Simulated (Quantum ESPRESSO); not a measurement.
# SrCl2 (Fm-3m): functionals and potentials for phonons, part 4 of 4

How much do the vibrations of SrCl2 (Fm-3m) move from one level of theory to another?

Quantum ESPRESSO 7.5; DFT LDA, scalar-relativistic, plane waves, PseudoDojo norm-conserving pseudopotentials.

So far, mean static dielectric tensor (ions relaxed, fixed cell): step 6 (modes with the sum rule) 7.23; step 11 (PBE PseudoDojo norm-conserving, cell volume +11.0 %) 8.55.

## Step 13: A frozen mode, PBE, PseudoDojo NC

Level of this step: DFT PBE, scalar-relativistic, plane waves, PseudoDojo norm-conserving pseudopotentials (Quantum ESPRESSO).

The atoms are moved along one mode, by 0.015 Å at most in any Cartesian component, and the restoring forces give its frequency without the response code: a check of the response kernel of this functional.

The input, frozen.in:

```
 &control
    calculation='scf',
    prefix='x',
    outdir='./tmp',
    pseudo_dir='./pseudo',
    tprnfor=.true.,
 /
 &system
    ibrav=0,
    nat=3,
    ntyp=2,
    ecutwfc=68.0,
    occupations='fixed',
    nbnd=14,
 /
 &electrons
    conv_thr=1.0d-11,
    mixing_beta=0.7,
    electron_maxstep=100,
 /
ATOMIC_SPECIES
 Sr     87.6200  Sr.upf
 Cl     35.4500  Cl.upf
CELL_PARAMETERS angstrom
     0.000000000    3.519811289    3.519811289
     3.519811289    0.000000000    3.519811289
     3.519811289    3.519811289    0.000000000
ATOMIC_POSITIONS crystal
 Sr     0.001741362   0.001707232  -0.001906836
 Cl     0.247848473   0.247889935   0.252356395
 Cl     0.747848473   0.747889935   0.752356395
K_POINTS automatic
 6 6 6 0 0 0
```

Launch:

```
$ OMP_NUM_THREADS=1 mpirun -n 4 pw.x -nk 4 -in frozen.in > frozen.out
```

Output:

```text
[banners, grids, parts of the stress and lines that vanish by symmetry left out]
[banner, memory and clock lines left out]
Program PWSCF v.7.5

[...]
kinetic-energy cutoff     =      68.0000  Ry
     charge density cutoff     =     272.0000  Ry
     scf convergence threshold =      1.0E-11
[...]
Exchange-correlation= PBE
                           (   1   4   3   4   0   0   0)
[...]
number of k points=   112
[...]
c_bands:  1 eigenvalues not converged
     c_bands:  1 eigenvalues not converged
     c_bands:  1 eigenvalues not converged
     c_bands:  2 eigenvalues not converged
[...]
End of self-consistent calculation
[...]
highest occupied, lowest unoccupied level (ev):     2.8924    8.1299
!    total energy              =    -134.61434573 Ry
[...]
convergence has been achieved in  11 iterations
[...]
atom    1 type  1   force =     0.00013978    0.00011608   -0.00241048
     atom    2 type  2   force =    -0.00007604   -0.00006546    0.00120560
     atom    3 type  2   force =    -0.00006374   -0.00005062    0.00120487
     Total force =     0.002961     Total SCF correction =     0.000000

     XML data file, charge density, pseudopotentials, collected wavefunctions
```

Wall time 51 s (4 MPI ranks of Intel Xeon at 2.70GHz, shared host); 3.4 min of CPU time.

Read from the output:

```
frequency from the forces      : 125.9 cm⁻¹
frequency from linear response : 125.9 cm⁻¹
```

The forces give 125.9 cm⁻¹ against 125.9 cm⁻¹ from linear response after the sum rule.

## Step 14: Modes along a direction of q (0 0 1)

The input, dynmat.in:

```
 &input
    fildyn='g.dyn',
    asr='simple',
    fileig='dynmat.eig',
    q(1)=0.0,
    q(2)=0.0,
    q(3)=1.0,
 /
```

Launch:

```
$ dynmat.x -in dynmat.in > dynmat.out
```

Output:

```text
[banners, grids, parts of the stress and lines that vanish by symmetry left out]
[banner, memory and clock lines left out]
Program DYNMAT v.7.5

     Reading Dynamical Matrix from file g.dyn
     ...Force constants read
     ...epsilon and Z* read

     Polarizability (A^3 units)
     multiply by 0.614717 for Clausius-Mossotti correction
        13.049793    0.000000   -0.000000
         0.000000   13.049793   -0.000000
        -0.000000   -0.000000   13.049793

     IR activities are in (D/A)^2/amu units

# mode   [cm-1]    [THz]      IR
    1     -0.00   -0.0000    0.0000
    2     -0.00   -0.0000    0.0000
[...]
8    171.04    5.1277    0.0000
    9    216.85    6.5010    3.6722

[end of the log left out, with the tail of the file of modes that dynmat.x writes under the same name]
```

Elapsed: 0.75 s, on 1 thread.

Read from the output:

| Quantity | Value |
| --- | --- |
| highest mode moved by the LO-TO term | 216.8 cm⁻¹ |

Zone-centre frequencies as printed; negative means imaginary. Modes:

```
mode  frequency (cm⁻¹)
   1                 0
   2                 0
   3                 0
   4             125.9
   5             125.9
   6               171
   7               171
   8               171
   9             216.8
```

The field moves one mode, from 126 to 217 cm⁻¹; the others stay.

## Step 15: Relaxing the cell and atoms, LDA, GBRV ultrasoft

The potential files change with the level, under the same file names as before.

This step: DFT LDA, scalar-relativistic, plane waves, GBRV ultrasoft pseudopotentials (Quantum ESPRESSO 7.5).

The input, relax.in:

```
 &control
    calculation='vc-relax',
    prefix='x',
    outdir='./tmp',
    pseudo_dir='./pseudo',
    tprnfor=.true.,
    tstress=.true.,
    forc_conv_thr=2.0d-05,
    etot_conv_thr=1.0d-07,
    nstep=40,
 /
 &system
    ibrav=0,
    nat=3,
    ntyp=2,
    ecutwfc=48,
    ecutrho=288.0,
    occupations='fixed',
    nbnd=14,
 /
 &electrons
    conv_thr=1.0d-11,
    mixing_beta=0.7,
    electron_maxstep=100,
 /
 &ions
 /
 &cell
    press_conv_thr=0.2,
 /
ATOMIC_SPECIES
 Sr     87.6200  Sr.upf
 Cl     35.4500  Cl.upf
CELL_PARAMETERS angstrom
     0.000000000    3.399443872    3.399443872
     3.399443872    0.000000000    3.399443872
     3.399443872    3.399443872    0.000000000
ATOMIC_POSITIONS crystal
 Sr     0.000000000   0.000000000   0.000000000
 Cl     0.250000000   0.250000000   0.250000000
 Cl     0.750000000   0.750000000   0.750000000
K_POINTS automatic
 6 6 6 0 0 0
```

Launch:

```
$ OMP_NUM_THREADS=1 mpirun -n 4 pw.x -nk 4 -in relax.in > relax.out
```

Output:

```text
[banners, grids, parts of the stress and lines that vanish by symmetry left out]
[banner, memory and clock lines left out]
Program PWSCF v.7.5

[...]
kinetic-energy cutoff     =      48.0000  Ry
     charge density cutoff     =     288.0000  Ry
     scf convergence threshold =      1.0E-11
[...]
energy convergence thresh.=      1.0E-07
     force convergence thresh. =      2.0E-05
     press convergence thresh. =      2.0E-01
     Exchange-correlation=  SLA  PZ   NOGX NOGC
                           (   1   1   0   0   0   0   0)
[...]
48 Sym. Ops., with inversion, found
[...]
number of k points=    16
[...]
End of self-consistent calculation
[...]
highest occupied, lowest unoccupied level (ev):     3.6930    8.7935
!    total energy              =    -137.34682034 Ry
[...]
convergence has been achieved in  11 iterations
[...]
charge density cutoff     =     288.0000  Ry
     scf convergence threshold =      1.0E-11
[...]
press convergence thresh. =      2.0E-01
     Exchange-correlation=  SLA  PZ   NOGX NOGC
                           (   1   1   0   0   0   0   0)
[...]
48 Sym. Ops., with inversion, found
[...]
number of k points=    16
[...]
End of self-consistent calculation
[...]
highest occupied, lowest unoccupied level (ev):     3.6930    8.7935
!    total energy              =    -137.34682034 Ry
[...]
convergence has been achieved in  12 iterations
[...]
atom    1 type  1   force =     0.00000000    0.00000000    0.00000000
     atom    2 type  2   force =     0.00000000    0.00000000   -0.00000000
     atom    3 type  2   force =    -0.00000000   -0.00000000    0.00000000
     Total force =     0.000000     Total SCF correction =     0.000000
[...]
total   stress  (Ry/bohr**3)                   (kbar)     P=       -0.02
[...]
XML data file, charge density, pseudopotentials, collected wavefunctions
```

Wall time 16 s (4 MPI ranks); 65 s of CPU time.

Little changed from the start: no atom moved by 0.005 Å and no cell edge by 0.1 %.

Numbers from this step:

| Property | Result |
| --- | --- |
| volume per atom | 26.19 Å³ |
| gap on the k-mesh | 5.101 eV |

## Step 16: Ground state, LDA, GBRV ultrasoft

The input, scf.in:

```
 &control
    calculation='scf',
    prefix='x',
    outdir='./tmp',
    pseudo_dir='./pseudo',
    tprnfor=.true.,
    tstress=.true.,
 /
 &system
    ibrav=0,
    nat=3,
    ntyp=2,
    ecutwfc=40.0,
    ecutrho=240.0,
    occupations='fixed',
    nbnd=14,
 /
 &electrons
    conv_thr=1.0d-12,
    mixing_beta=0.7,
    electron_maxstep=100,
 /
ATOMIC_SPECIES
 Sr     87.6200  Sr.upf
 Cl     35.4500  Cl.upf
CELL_PARAMETERS angstrom
     0.000000000    3.399443872    3.399443872
     3.399443872    0.000000000    3.399443872
     3.399443872    3.399443872    0.000000000
ATOMIC_POSITIONS crystal
 Sr     0.000000000   0.000000000   0.000000000
 Cl     0.250000000   0.250000000   0.250000000
 Cl     0.750000000   0.750000000   0.750000000
K_POINTS automatic
 6 6 6 0 0 0
```

Launch:

```
$ OMP_NUM_THREADS=1 mpirun -n 4 pw.x -nk 4 -in scf.in > scf.out
```

Output:

```text
[banners, grids, parts of the stress and lines that vanish by symmetry left out]
[banner, memory and clock lines left out]
Program PWSCF v.7.5

[...]
kinetic-energy cutoff     =      40.0000  Ry
     charge density cutoff     =     240.0000  Ry
     scf convergence threshold =      1.0E-12
[...]
Exchange-correlation=  SLA  PZ   NOGX NOGC
                           (   1   1   0   0   0   0   0)
[...]
48 Sym. Ops., with inversion, found
[...]
number of k points=    16
[...]
End of self-consistent calculation
[...]
highest occupied, lowest unoccupied level (ev):     3.6930    8.7937
!    total energy              =    -137.34669094 Ry
[...]
convergence has been achieved in  14 iterations
[...]
atom    1 type  1   force =    -0.00000000    0.00000000    0.00000000
     atom    2 type  2   force =     0.00000000   -0.00000000   -0.00000000
     atom    3 type  2   force =    -0.00000000    0.00000000    0.00000000
     Total force =     0.000000     Total SCF correction =     0.000000
[...]
total   stress  (Ry/bohr**3)                   (kbar)     P=       -0.04
[...]
XML data file, charge density, pseudopotentials, collected wavefunctions
```

It took 7.9 s on 4 MPI ranks.

This step gave:

- pressure: -0.004 GPa

## Step 17: Zone-centre response, LDA, GBRV ultrasoft

It starts from a fresh copy of the ground state of step 16.

The input, ph.in:

```
phonons
 &inputph
    prefix='x',
    outdir='./tmp',
    fildyn='g.dyn',
    tr2_ph=1.0d-18,
    epsil=.true.,
 /
0.000000000000 0.000000000000 0.000000000000
```

Launch:

```
$ OMP_NUM_THREADS=1 mpirun -n 4 ph.x -nk 4 -in ph.in > ph.out
```

Output:

```text
[banners, grids, parts of the stress and lines that vanish by symmetry left out]
[banner, memory and clock lines left out]
Program PHONON v.7.5

[...]
Exchange-correlation= PZ
                           (   1   1   0   0   0   0   0)
[...]
kinetic-energy cut-off    =      40.0000  Ry
     charge density cut-off    =     240.0000  Ry
     convergence threshold     =      1.0E-18
[...]
Exchange-correlation= PZ
                           (   1   1   0   0   0   0   0)
[...]
q = (   0.0000000   0.0000000   0.0000000 )
     49 Sym.Ops. (with q -> -q+G )
     G cutoff =  501.7588  (  33319 G-vectors)     FFT grid: ( 45, 45, 45)
     G cutoff =  334.5059  (  18149 G-vectors)  smooth grid: ( 40, 40, 40)
     number of k points=    16
[...]
Mode symmetry, O_h (m-3m)  point group:
[...]
Dielectric constant
[...]
End of electric fields calculation
          Dielectric constant in cartesian axis
[...]
Effective charges Sum: Mean:       -0.00266
[...]
Effective charges (d Force / dE) in cartesian axis with asr applied:
           atom    1  Sr    Mean Z*:        2.48809
[...]
atom    2  Cl    Mean Z*:       -1.24404
[...]
atom    3  Cl    Mean Z*:       -1.24404
[...]
q = (    0.000000000   0.000000000   0.000000000 )
[...]
freq (    1) =      -0.169327 [THz] =      -5.648125 [cm-1]
     freq (    2) =      -0.169327 [THz] =      -5.648125 [cm-1]
     freq (    3) =      -0.169327 [THz] =      -5.648125 [cm-1]
     freq (    4) =       4.659964 [THz] =     155.439651 [cm-1]
     freq (    5) =       4.659964 [THz] =     155.439651 [cm-1]
     freq (    6) =       4.659964 [THz] =     155.439651 [cm-1]
     freq (    7) =       5.743178 [THz] =     191.571791 [cm-1]
     freq (    8) =       5.743178 [THz] =     191.571791 [cm-1]
     freq (    9) =       5.743178 [THz] =     191.571791 [cm-1]
[...]
Mode symmetry, O_h (m-3m)  point group:
     freq (   1-   3) =         -5.6  [cm-1]   --> T_1u G_15  G_4- I
     freq (   4-   6) =        155.4  [cm-1]   --> T_1u G_15  G_4- I
     freq (   7-   9) =        191.6  [cm-1]   --> T_2g G_25' G_5+ R
```

Elapsed: 2.4 min, on 4 MPI ranks; 9.6 min of CPU time.

Numbers from this step:

* miss of the charge sum rule: 0.002660 e
* largest acoustic frequency at the zone centre before the sum rule: -5.65 cm⁻¹
* highest optical zone-centre mode (no LO-TO term): 191.6 cm⁻¹
* lowest optical zone-centre mode: 155.4 cm⁻¹
* mean high-frequency dielectric constant: 3.134
* largest Born charge in size (third of the trace): 2.487 e

Born charge (rows field, columns displacement), before the sum rule (e), principal values of the symmetric part by kind of site:

```
atom  atoms with these values    low  middle   high   mean
 Sr1                        1   2.49    2.49   2.49   2.49
 Cl2                        2  -1.24   -1.24  -1.24  -1.24
```

In full for Cl2:

```
-1.24  0.00  0.00
 0.00 -1.24  0.00
 0.00  0.00 -1.24
```

The acoustic modes at Γ come out as far as 5.7 cm⁻¹ from zero, where they should vanish, a small numerical error; the Born charges miss their sum rule by 0.0027 e, which is good.

## Step 18: Zone-centre analysis, LDA, GBRV ultrasoft

The input, dynmat.in:

```
 &input
    fildyn='g.dyn',
    asr='simple',
    fileig='dynmat.eig',
    lperm=.true.,
 /
```

Launch:

```
$ dynmat.x -in dynmat.in > dynmat.out
```

Output:

```text
[banners, grids, parts of the stress and lines that vanish by symmetry left out]
[banner, memory and clock lines left out]
Program DYNMAT v.7.5

     Reading Dynamical Matrix from file g.dyn
     ...Force constants read
     ...epsilon and Z* read
     A direction for q was not specified:TO-LO splitting will be absent

     Polarizability (A^3 units)
     multiply by 0.584400 for Clausius-Mossotti correction
        13.339195    0.000000   -0.000000
         0.000000   13.339195   -0.000000
[...]
IR activities are in (D/A)^2/amu units

# mode   [cm-1]    [THz]      IR
    1     -0.00   -0.0000    0.0000
    2     -0.00   -0.0000    0.0000
[...]
8    191.66    5.7459    0.0000
    9    191.66    5.7459    0.0000

Electronic dielectric permittivity tensor (relative, adimensional)
[...]
... with zone-center polar mode contributions
[...]
0.000000    7.222569   -0.000000
        -0.000000   -0.000000    7.222569

[end of the log left out, with the tail of the file of modes that dynmat.x writes under the same name]
```

The job ended after 0.7 s (1 thread).

Read from the output:

```yaml
highest_optical_zone_centre_mode_no_lo_to_term: 191.7 cm⁻¹
lowest_optical_zone_centre_mode: 155.5 cm⁻¹
mean_static_dielectric_constant: 7.223
```

Unit eigenvectors of the mass-weighted matrix after the sum rule; no LO-TO term. Modes at Γ, with each element's share of the kinetic energy:

```
mode  frequency (cm⁻¹)  symmetry  Sr %  Cl %
   1               0.0  acoustic    55    45
   2               0.0  acoustic    55    45
   3               0.0  acoustic    55    45
   4             155.5       T1u    45    55
   5             155.5       T1u    45    55
   6             155.5       T1u    45    55
   7             191.7       T2g     0   100
   8             191.7       T2g     0   100
   9             191.7       T2g     0   100
```

With LDA and GBRV ultrasoft the highest optical mode lies at 192 cm⁻¹, +0.0 % from the first level, in the same cell.

## Step 19: The LO-TO splitting (0 0 1)

The input, dynmat.in:

```
 &input
    fildyn='g.dyn',
    asr='simple',
    fileig='dynmat.eig',
    q(1)=0.0,
    q(2)=0.0,
    q(3)=1.0,
 /
```

Launch:

```
$ dynmat.x -in dynmat.in > dynmat.out
```

Output:

```text
[banners, grids, parts of the stress and lines that vanish by symmetry left out]
[banner, memory and clock lines left out]
Program DYNMAT v.7.5

     Reading Dynamical Matrix from file g.dyn
     ...Force constants read
     ...epsilon and Z* read

     Polarizability (A^3 units)
     multiply by 0.584400 for Clausius-Mossotti correction
        13.339195    0.000000   -0.000000
         0.000000   13.339195   -0.000000
        -0.000000   -0.000000   13.339195

     IR activities are in (D/A)^2/amu units

# mode   [cm-1]    [THz]      IR
    1     -0.00   -0.0000    0.0000
    2      0.00    0.0000    0.0000
[...]
8    191.66    5.7459    0.0000
    9    236.15    7.0796    3.6445

[end of the log left out, with the tail of the file of modes that dynmat.x writes under the same name]
```

It took 0.7 s on 1 thread.

This step gave:

```
highest mode moved by the LO-TO term : 236.2 cm⁻¹
```

Zone-centre frequencies as printed; negative means imaginary. Modes:

```
mode  frequency (cm⁻¹)
   1                 0
   2                 0
   3                 0
   4             155.5
   5             155.5
   6             191.7
   7             191.7
   8             191.7
   9             236.2
```

The field moves one mode, from 156 to 236 cm⁻¹; the others stay.

## Step 20: All levels side by side

Simple sum rule. Levels:

```
functional                  potentials  ecutwfc (Ry)  k mesh  volume (Å³/atom)  pressure (GPa)  gap (eV)  optical mode 1 (cm⁻¹)  optical mode 2 (cm⁻¹)  optical mode 3 (cm⁻¹)  optical mode 4 (cm⁻¹)  optical mode 5 (cm⁻¹)  optical mode 6 (cm⁻¹)  mean ε∞  CPU time (s)
       LDA  PseudoDojo norm-conserving            68   6x6x6             26.19               0     5.103                  155.4                  155.4                  155.4                  191.6                  191.6                  191.6    3.132         835.7
       PBE  PseudoDojo norm-conserving            68   6x6x6             29.07               0     5.238                  125.9                  125.9                  125.9                    171                    171                    171     2.88         914.2
       LDA              GBRV ultrasoft            40   6x6x6             26.19               0     5.101                  155.5                  155.5                  155.5                  191.7                  191.7                  191.7    3.134         605.8
```

## Step 21: What came out

```
space group after relaxation                                                        : Fm-3m
volume per atom                                                                     : 26.2 Å³
gap on the k-mesh                                                                   : 5.10 eV
highest optical zone-centre mode (no LO-TO term)                                    : 191.6 cm⁻¹
lowest optical zone-centre mode                                                     : 155.4 cm⁻¹
highest mode moved by the LO-TO term                                                : 236.1 cm⁻¹
mean high-frequency dielectric constant                                             : 3.13
largest Born charge in size (third of the trace)                                    : 2.49 e
mean static dielectric constant                                                     : 7.23
imaginary optical modes at the zone centre, first level (no q mesh in this session) : none
highest listed optical mode, LDA with PseudoDojo NC                                 : 191.6 cm⁻¹
highest listed optical mode, PBE with PseudoDojo NC                                 : 171.0 cm⁻¹
highest listed optical mode, LDA with GBRV ultrasoft                                : 191.7 cm⁻¹
```

What this shows: Counted from their means, the levels span 10.6 % in volume and 11.2 % in the highest listed mode. ε∞ runs from 2.88 to 3.134 over the levels. At the LDA level the optical modes of SrCl2 (Fm-3m) at the zone centre (no LO-TO term) run from 155 to 192 cm⁻¹. Along the directions run, the highest mode that the macroscopic field moves lies at 236 cm⁻¹. Lattice motion raises the mean dielectric constant from 3.132 to 7.233. The Born charge of Cl is -1.245 e against a formal charge of -1, somewhat above it. Of the 6 optical modes, 3 are infrared active alone and 3 are Raman active alone; inversion symmetry keeps the two sets apart. These are harmonic frequencies at zero temperature: anharmonic shifts and linewidths and thermal expansion are left out. The LDA runs differ in the fit of the correlation energy, Perdew-Zunger in some and Perdew-Wang in others.

[Host names and launcher messages were left out of these logs when they were recorded.]

[Logs are printed without paths, hosts, clocks, repeated set-up lines and the standing remarks that a program may print on its own settings, such as how far it seeks lower states.]

[Hosts, paths, dates, database ids (printed as entryN), source tags and the programs' standing remarks are cut or masked in the printed files.]
